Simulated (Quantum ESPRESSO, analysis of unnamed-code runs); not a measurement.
# Calculated records

### LiCl (Fm-3m):V_Cl, the line between charges +1/0 (Quantum ESPRESSO)

The cell holds 53 atoms: 27 Li and 26 Cl. Its edges and angles: a = 10.911 Å, b = 10.911 Å, c = 10.911 Å, α = 60.0°, β = 60.0°, γ = 60.0°. It derives from LiCl. Nearest the centre at fractional (0.500, 0.500, 0.500): Li34 at 2.57 Å, Li44 at 2.57 Å, Li46 at 2.57 Å, Li50 at 2.57 Å, Li28 at 2.57 Å, Li32 at 2.57 Å, Cl39 at 3.61 Å, Cl24 at 3.61 Å.

| Quantity | Value |
| --- | --- |
| method | Quantum ESPRESSO plane-wave DFT, PBE, JTH 2.0 PBE potentials; relaxation of all atoms of a defect supercell at fixed charge in a uniform background (and 2 further levels or steps) |
| program | Quantum ESPRESSO 7.5 and analysis of the unnamed code runs 0.2.0 |
| settings of one run | cutoff 489.805 eV, 140 bands, potential files Cl: Cl.GGA_PBE-JTH.UPF, Li: Li.GGA_PBE-JTH.UPF, valence Cl: 7.0, Li: 3.0 e, potential kinds Cl: paw, Li: paw |
| cost | 10 runs, 14 min in all on 4 MPI ranks of Arm Neoverse V2, shared host (the runs of this entry) |
| notes | The program’s warnings: negative rho. These are differences at fixed charge from uncorrected cell energies; ions beyond the cell can’t answer, so in an ionic host they are too small. No level is placed here, since that needs the host’s edges and a correction. Limits: one start from small random displacements, which can miss a deeper distorted minimum; one cell of 53 atoms at the zone centre, images 10.9 Å apart; that one point can miss the host’s band edges, so a level near an edge may be bound by the sampling alone; PBE makes the gap too small and tends to spread out bound carriers. |
| ΔQ | 2.21 amu½ Å |
| relaxation energy of charge plus 1 | 0.80 eV |
| relaxation energy of charge 0 | 0.55 eV |
| Huang–Rhys factor of charge 0 | 17.9 |

The change of charge moves the atoms by ΔQ = 2.21 amu½ Å, and the cell's lattice takes up 0.80 eV (charge +1) and 0.55 eV (charge 0). From the minimum of charge 0 to that of charge +1 the largest moves are 0.27 to 0.28 Å, by 6 Li atoms, 2.6 Å from the defect's centre.

[Hosts, paths, dates, database ids (printed as entryN), source tags and the programs' standing remarks are cut or masked in the printed files.]
